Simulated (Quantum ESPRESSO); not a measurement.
# Bands by layer and vacuum level of bilayer T-TaS2, part 4 of 5

Wanted: the bands by layer, the work function or ionisation potential, and valence spectra of bilayer T-TaS2. The plain 1×1 cell leaves out the charge-density wave that the real sheet forms. Spin–orbit coupling is left out of the bands unless a step names it.

Quantum ESPRESSO 7.5; DFT, PBEsol, plane waves, ultrasoft GBRV pseudopotentials, scalar-relativistic.

So far, work function, upper face (eV): step 5 (planar potential and vacuum level) 5.15.

### 6. Bands by layer

The bands are solved at chosen points on the fixed potential, and their plane-wave coefficients give each state's share by layer.

bands.in

```
&control
  calculation = 'bands'
  prefix = 'pes'
  outdir = './tmp'
  pseudo_dir = './pp'
  verbosity = 'high'
/
&system
  ibrav = 0
  nat = 6
  ntyp = 2
  ecutwfc = 40.0
  ecutrho = 200.0
  occupations = 'smearing'
  nbnd = 33
  smearing = 'fd'
  degauss = 0.00147
/
&electrons
  conv_thr = 3.6e-08
  mixing_beta = 0.3
  electron_maxstep = 120
  mixing_mode = 'local-TF'
  diago_full_acc = .true.
/
ATOMIC_SPECIES
S 32.0600 s_pbesol_v1.4.uspp.F.UPF
Ta 180.9479 ta_pbesol_v1.uspp.F.UPF
CELL_PARAMETERS angstrom
 3.320000120 0.000000000 0.000000000
 -1.660000060 2.875203110 0.000000000
 0.000000000 0.000000000 24.144999710
ATOMIC_POSITIONS crystal
S 0.000000000 0.000000000 0.682390710
Ta 0.333333330 0.666666670 0.618708380
S 0.666666670 0.333333330 0.555501380
S 0.333333330 0.666666670 0.444498620
Ta 0.666666670 0.333333330 0.381291620
S 0.000000000 0.000000000 0.317609290
K_POINTS crystal
48
 0.33333333 0.33333333 0.00000000 1
 0.31666667 0.31666667 0.00000000 1
 0.30000000 0.30000000 0.00000000 1
 0.28333333 0.28333333 0.00000000 1
 0.26666667 0.26666667 0.00000000 1
 0.25000000 0.25000000 0.00000000 1
 ! [... 40 more points ...]
 0.36666667 0.26666667 0.00000000 1
 0.35000000 0.30000000 0.00000000 1
```

Started as:

```console
OMP_NUM_THREADS=1 mpirun -n 4 pw.x -nk 4 -in bands.in > bands.out
```

The program printed:

```text
[banner, memory and clock lines left out]
Program PWSCF v.7.5 starts

          URL

     Atomic positions and unit cell read from directory:
     ./tmp/pes.save/

     Message from routine setup:
     using ibrav=0 with symmetry is DISCOURAGED, use correct ibrav instead

     G-vector sticks info

     bravais-lattice index     =            0
     lattice parameter (alat)  =       6.2739  a.u.
     unit-cell volume          =    1555.3582 (a.u.)^3
     number of atoms/cell      =            6
     number of atomic types    =            2
     number of electrons       =        50.00
     number of Kohn-Sham states=           33
     kinetic-energy cutoff     =      40.0000  Ry
     charge density cutoff     =     200.0000  Ry
     Exchange-correlation= SLA  PW   PSX  PSC
                           (   1   4  10   8   0   0   0)

     celldm(1)=   6.273891  celldm(2)=   0.000000  celldm(3)=   0.000000
     celldm(4)=   0.000000  celldm(5)=   0.000000  celldm(6)=   0.000000

     crystal axes: (cart. coord. in units of alat)
               a(1) = (   1.000000   0.000000   0.000000 )
               a(2) = (  -0.500000   0.866025   0.000000 )
               a(3) = (   0.000000   0.000000   7.272590 )

     reciprocal axes: (cart. coord. in units 2 pi/alat)
               b(1) = (  1.000000  0.577351 -0.000000 )
               b(2) = (  0.000000  1.154701  0.000000 )
               b(3) = (  0.000000 -0.000000  0.137503 )

     PseudoPot. # 1 for S  read from file:
     ./pp/s_pbesol_v1.4.uspp.F.UPF
     Pseudo is Ultrasoft + core correction, Zval =  6.0
     Generated by new atomic code, or converted to UPF format
     Using radial grid of  907 points,  6 beta functions with:
                l(1) =   0
                l(2) =   0
                l(3) =   1
                l(4) =   1
                l(5) =   2
                l(6) =   2
     Q(r) pseudized with  8 coefficients,  rinner =    1.300   1.300   1.300
                                                       1.300   1.300

     PseudoPot. # 2 for Ta read from file:
     ./pp/ta_pbesol_v1.uspp.F.UPF
     Pseudo is Ultrasoft + core correction, Zval = 13.0
     Generated by new atomic code, or converted to UPF format
     Using radial grid of  921 points,  7 beta functions with:
                l(1) =   0
                l(2) =   0
                l(3) =   1
                l(4) =   1
                l(5) =   2
                l(6) =   2
                l(7) =   3
     Q(r) pseudized with  6 coefficients,  rinner =    1.300   1.300   1.300
                                                       1.300   1.300   1.300
                                                       1.300

     atomic species   valence    mass     pseudopotential
     S                 6.00    32.06000     S ( 1.00)
     Ta               13.00   180.94790     Ta( 1.00)

     12 Sym. Ops., with inversion, found

                                    s                        frac. trans.

      isym =  1     identity

 cryst.   s( 1) = (     1          0          0      )
                  (     0          1          0      )
                  (     0          0          1      )

 cart.    s( 1) = (  1.0000000 -0.0000000  0.0000000 )
                  (  0.0000000  1.0000000  0.0000000 )
                  (  0.0000000  0.0000000  1.0000000 )

      isym =  2     180 deg rotation - cart. axis [1,0,0]

 cryst.   s( 2) = (     1          0          0      )
                  (    -1         -1          0      )
                  (     0          0         -1      )

 cart.    s( 2) = (  1.0000000  0.0000000  0.0000000 )
                  (  0.0000000 -1.0000000  0.0000000 )
                  (  0.0000000  0.0000000 -1.0000000 )

      isym =  3     120 deg rotation - cryst. axis [0,0,1]

 cryst.   s( 3) = (     0          1          0      )
                  (    -1         -1          0      )
                  (     0          0          1      )

 cart.    s( 3) = ( -0.5000000 -0.8660258  0.0000000 )
                  (  0.8660250 -0.5000000  0.0000000 )
                  (  0.0000000  0.0000000  1.0000000 )

      isym =  4     120 deg rotation - cryst. axis [0,0,-1]

 cryst.   s( 4) = (    -1         -1          0      )
                  (     1          0          0      )
                  (     0          0          1      )

 cart.    s( 4) = ( -0.5000000  0.8660258  0.0000000 )
                  ( -0.8660250 -0.5000000  0.0000000 )
                  (  0.0000000  0.0000000  1.0000000 )

      isym =  5     180 deg rotation - cryst. axis [0,1,0]

 cryst.   s( 5) = (    -1         -1          0      )
[...]
cart.    s( 5) = ( -0.5000000 -0.8660258  0.0000000 )
[...]
isym =  6     180 deg rotation - cryst. axis [1,1,0]

 cryst.   s( 6) = (     0          1          0      )
[...]
cart.    s( 6) = ( -0.5000000  0.8660258  0.0000000 )
[...]
isym =  7     inversion

 cryst.   s( 7) = (    -1          0          0      )
[...]
cart.    s( 7) = ( -1.0000000  0.0000000  0.0000000 )
[...]
isym =  8     inv. 180 deg rotation - cart. axis [1,0,0]

 cryst.   s( 8) = (    -1          0          0      )
[...]
cart.    s( 8) = ( -1.0000000 -0.0000000  0.0000000 )
[...]
isym =  9     inv. 120 deg rotation - cryst. axis [0,0,1]

 cryst.   s( 9) = (     0         -1          0      )
[...]
cart.    s( 9) = (  0.5000000  0.8660258  0.0000000 )
[...]
isym = 10     inv. 120 deg rotation - cryst. axis [0,0,-1]

 cryst.   s(10) = (     1          1          0      )
[...]
cart.    s(10) = (  0.5000000 -0.8660258  0.0000000 )
[...]
isym = 11     inv. 180 deg rotation - cryst. axis [0,1,0]

 cryst.   s(11) = (     1          1          0      )
                  (     0         -1          0      )
                  (     0          0          1      )

 cart.    s(11) = (  0.5000000  0.8660258  0.0000000 )
                  (  0.8660250 -0.5000000  0.0000000 )
                  (  0.0000000  0.0000000  1.0000000 )

      isym = 12     inv. 180 deg rotation - cryst. axis [1,1,0]

 cryst.   s(12) = (     0         -1          0      )
                  (    -1          0          0      )
                  (     0          0          1      )

 cart.    s(12) = (  0.5000000 -0.8660258  0.0000000 )
                  ( -0.8660250 -0.5000000  0.0000000 )
                  (  0.0000000  0.0000000  1.0000000 )

   Cartesian axes

     site n.     atom                  positions (alat units)
[...]
cart. coord. in units 2pi/alat
        k(    1) = (   0.3333333   0.5773505   0.0000000), wk =   0.0416667
        k(    2) = (   0.3166667   0.5484830   0.0000000), wk =   0.0416667
        k(    3) = (   0.3000000   0.5196155   0.0000000), wk =   0.0416667
        k(    4) = (   0.2833333   0.4907480   0.0000000), wk =   0.0416667
        k(    5) = (   0.2666667   0.4618804   0.0000000), wk =   0.0416667
        k(    6) = (   0.2500000   0.4330129   0.0000000), wk =   0.0416667
        k(    7) = (   0.2333333   0.4041454   0.0000000), wk =   0.0416667
        k(    8) = (   0.2166667   0.3752779   0.0000000), wk =   0.0416667
        k(    9) = (   0.2000000   0.3464103   0.0000000), wk =   0.0416667
        k(   10) = (   0.1833333   0.3175428   0.0000000), wk =   0.0416667
        k(   11) = (   0.1666667   0.2886753   0.0000000), wk =   0.0416667
        k(   12) = (   0.1500000   0.2598077   0.0000000), wk =   0.0416667
        k(   13) = (   0.1333333   0.2309402   0.0000000), wk =   0.0416667
        k(   14) = (   0.1166667   0.2020727   0.0000000), wk =   0.0416667
        k(   15) = (   0.1000000   0.1732052   0.0000000), wk =   0.0416667
        k(   16) = (   0.0833333   0.1443376   0.0000000), wk =   0.0416667
[...]
cryst. coord.
[...]
k(   41) = (   0.4666667   0.0666667   0.0000000), wk =   0.0416667
        k(   42) = (   0.4500000   0.1000000   0.0000000), wk =   0.0416667
        k(   43) = (   0.4333333   0.1333333   0.0000000), wk =   0.0416667
        k(   44) = (   0.4166667   0.1666667   0.0000000), wk =   0.0416667
        k(   45) = (   0.4000000   0.2000000   0.0000000), wk =   0.0416667
        k(   46) = (   0.3833333   0.2333333   0.0000000), wk =   0.0416667
        k(   47) = (   0.3666667   0.2666667   0.0000000), wk =   0.0416667
        k(   48) = (   0.3500000   0.3000000   0.0000000), wk =   0.0416667

     Dense  grid:    74347 G-vectors     FFT dimensions: (  30,  30, 216)

     Smooth grid:    53295 G-vectors     FFT dimensions: (  25,  25, 192)

     Dynamical RAM for                 wfc:       3.35 MB

     Dynamical RAM for     wfc (w. buffer):       3.35 MB

     Dynamical RAM for           str. fact:       2.27 MB

     Dynamical RAM for           local pot:       0.00 MB

     Dynamical RAM for          nlocal pot:      12.37 MB

     Dynamical RAM for                qrad:       4.24 MB

     Dynamical RAM for          rho,v,vnew:       7.85 MB

     Dynamical RAM for           G-vectors:       4.66 MB

     Dynamical RAM for          h,s,v(r/c):       0.20 MB

     Dynamical RAM for          <psi|beta>:       0.06 MB

     Dynamical RAM for                 psi:       6.69 MB

     Dynamical RAM for                hpsi:       6.69 MB

     Dynamical RAM for                spsi:       6.69 MB

     Dynamical RAM for      wfcinit/wfcrot:       6.72 MB

     Dynamical RAM for           addusdens:     101.81 MB

     The potential is recalculated from file :
     ./tmp/pes.save/charge-density

     negative rho (up, down):  1.948E-01 0.000E+00
     Starting wfcs are   42 randomized atomic wfcs

     Band Structure Calculation
     Davidson diagonalization with overlap

     Computing kpt #:     1  of    12 on this pool

     Computing kpt #:     2  of    12 on this pool

     Computing kpt #:     3  of    12 on this pool

     Computing kpt #:     4  of    12 on this pool

     Computing kpt #:     5  of    12 on this pool

     Computing kpt #:     6  of    12 on this pool

     Computing kpt #:     7  of    12 on this pool

     Computing kpt #:     8  of    12 on this pool

     Computing kpt #:     9  of    12 on this pool

     Computing kpt #:    10  of    12 on this pool

     Computing kpt #:    11  of    12 on this pool

     Computing kpt #:    12  of    12 on this pool

     ethr =  7.20E-11,  avg # of iterations = 63.6

     End of band structure calculation

          k = 0.3333 0.5774 0.0000 (  6564 PWs)   bands (ev):

   -66.0847 -66.0847 -32.7317 -32.7317 -32.7309 -32.7309 -32.4933 -32.4933
   -10.2068 -10.2068 -10.0859 -10.0858  -3.0225  -2.9995  -2.9995  -2.6977
    -2.6977  -2.5960  -1.4350  -1.4350  -0.9781  -0.9653  -0.4669  -0.4669
     3.9954   4.1116   4.1116   4.3313   4.3313   4.5129   6.5911   7.1203
     7.1203

          k = 0.3167 0.5485 0.0000 (  6580 PWs)   bands (ev):

   -66.0847 -66.0847 -32.7466 -32.7466 -32.7145 -32.7145 -32.4936 -32.4936
   -10.2438 -10.2024 -10.0843 -10.0798  -3.1773  -3.1125  -2.8699  -2.6581
    -2.6273  -2.5007  -1.5535  -1.3100  -0.9876  -0.9826  -0.5129  -0.3941
     3.8690   3.9435   4.1280   4.3108   4.4750   4.7097   6.4726   7.0975
     7.1867

          k = 0.3000 0.5196 0.0000 (  6584 PWs)   bands (ev):

   -66.0849 -66.0849 -32.7585 -32.7584 -32.6972 -32.6972 -32.4944 -32.4944
   -10.2978 -10.2199 -10.0957 -10.0782  -3.3042  -3.2464  -2.8331  -2.6395
    -2.4274  -2.2964  -1.6507  -1.2002  -1.0166  -1.0125  -0.5317  -0.3042
     3.7391   3.7898   3.9725   4.2033   4.8363   5.0053   6.2459   6.9546
     7.3830

          k = 0.2833 0.4907 0.0000 (  6602 PWs)   bands (ev):

   -66.0853 -66.0853 -32.7664 -32.7663 -32.6800 -32.6798 -32.4959 -32.4959
   -10.3608 -10.2451 -10.1309 -10.0995  -3.3708  -3.3318  -2.8277  -2.6194
    -2.2121  -2.0744  -1.6963  -1.1986  -1.0904  -0.9210  -0.5511  -0.1932
     3.6311   3.6621   3.8204   4.0996   5.1838   5.2776   6.0259   6.7857
     7.5935

          k = 0.2667 0.4619 0.0000 (  6616 PWs)   bands (ev):

[...]
7.7715

          k = 0.2500 0.4330 0.0000 (  6638 PWs)   bands (ev):

[...]
7.8802

          k = 0.2333 0.4041 0.0000 (  6642 PWs)   bands (ev):

[...]
7.8864

          k = 0.2167 0.3753 0.0000 (  6634 PWs)   bands (ev):

[...]
7.7767

          k = 0.2000 0.3464 0.0000 (  6654 PWs)   bands (ev):

[...]
7.5729

          k = 0.1833 0.3175 0.0000 (  6646 PWs)   bands (ev):

[...]
7.3138

          k = 0.1667 0.2887 0.0000 (  6634 PWs)   bands (ev):

[...]
7.0344

          k = 0.1500 0.2598 0.0000 (  6657 PWs)   bands (ev):

[...]
6.7629

          k = 0.1333 0.2309 0.0000 (  6669 PWs)   bands (ev):

[...]
6.5262

          k = 0.1167 0.2021 0.0000 (  6663 PWs)   bands (ev):

[...]
6.4158

          k = 0.1000 0.1732 0.0000 (  6669 PWs)   bands (ev):

[...]
6.3505

          k = 0.0833 0.1443 0.0000 (  6683 PWs)   bands (ev):

[...]
k = 0.4667 0.3464 0.0000 (  6642 PWs)   bands (ev):

[...]
7.1927

          k = 0.4500 0.3753 0.0000 (  6632 PWs)   bands (ev):

[...]
7.3535

          k = 0.4333 0.4041 0.0000 (  6634 PWs)   bands (ev):

[...]
7.5454

          k = 0.4167 0.4330 0.0000 (  6636 PWs)   bands (ev):

[...]
7.7104

          k = 0.4000 0.4619 0.0000 (  6616 PWs)   bands (ev):

[...]
7.7830

          k = 0.3833 0.4907 0.0000 (  6616 PWs)   bands (ev):

[...]
7.7118

          k = 0.3667 0.5196 0.0000 (  6586 PWs)   bands (ev):

   -66.0849 -66.0849 -32.7631 -32.7630 -32.6942 -32.6941 -32.4941 -32.4940
   -10.3113 -10.2510 -10.0589 -10.0417  -3.4474  -3.2749  -2.8176  -2.6256
    -2.3233  -2.2991  -1.5873  -1.3090  -1.0376  -0.8880  -0.6010  -0.2677
     3.3991   3.7287   4.4362   4.5438   4.6935   4.7482   6.3399   6.8569
     7.5211

          k = 0.3500 0.5485 0.0000 (  6580 PWs)   bands (ev):

   -66.0847 -66.0847 -32.7477 -32.7477 -32.7136 -32.7136 -32.4935 -32.4935
   -10.2464 -10.2086 -10.0775 -10.0741  -3.2256  -3.0891  -2.8821  -2.6615
    -2.5835  -2.5084  -1.5368  -1.3371  -0.9879  -0.9640  -0.5329  -0.3793
     3.7252   4.0188   4.2298   4.3535   4.5034   4.6053   6.4963   7.0027
     7.2856

     XML data file, pseudopotentials, collected wavefunctions

                                        0.00s GPU  (     661 calls)
```

Run time: 28 s. Hardware: 4 MPI ranks of Intel Xeon 6975P-C (Granite Rapids), shared host; 1.9 min of CPU time.

A(k,E), total over k along the path and E. Zero: Fermi level.

Ten even steps from '_' (0.0 eV⁻¹) to '@' (6.5 eV⁻¹), each cell a mean:
```
..::....::::::==****++::..::======--::________....::::::::..
____--**++==::..______________......______::========::______
__::--....----..______________________::++##++====++**==..__
==--________..--::______________..--++##==..________::++##==
@@++--....______----..______..::****==..________________--@@
..==****==------==++==::::::==**--..__________________..--..
______::==**++====++%%@@##@@##::____________________..--..__
____________..::::::::--##==--==--::______________..--..____
______________________==%%++..__..----::::..____::::________
__________________..==++..==++::____..::----==--::__________
____________::--==****::..::++++**++--::::------..__________
______..::----::==++::__......==--==##**--::::::--..________
..::::::::..::==++--::..__..::--::____::========++**--::::..
++======--++##++::..__::::::....==::..............--**++++++
****++++**++::::====++##@@%%++====**==++******++++++++++****
----==**==------..--==::....==--::::==::::------====--==----
::====::::==++----::__________::------==--::----------====::
@@**====++**==--::..__________..::--====::::::::::----==++@@
========--::::::....::::::::::....::::----..__________..====
________________..::..______..::::______::--..__..::----..__
____________________....::....____________..--==--::..______
____________________________________________________________
```
Columns: k along the path (Å⁻¹) from 0 to 2.99; rows upwards: E (eV) from -7.7 to 3.86.

(Continued in part 5 of 5.)

[Logs are printed without paths, hosts, clocks, repeated set-up lines and the standing remarks that a program may print on its own settings, such as how far it seeks lower states.]

[Hosts, paths, dates, database ids (printed as entryN), source tags and the programs' standing remarks are cut or masked in the printed files.]

[Maps of the electrostatic potential energy from the unnamed code leave out the sawtooth potential of an applied field or a dipole correction, so their vacuum need not be flat; work functions include it.]
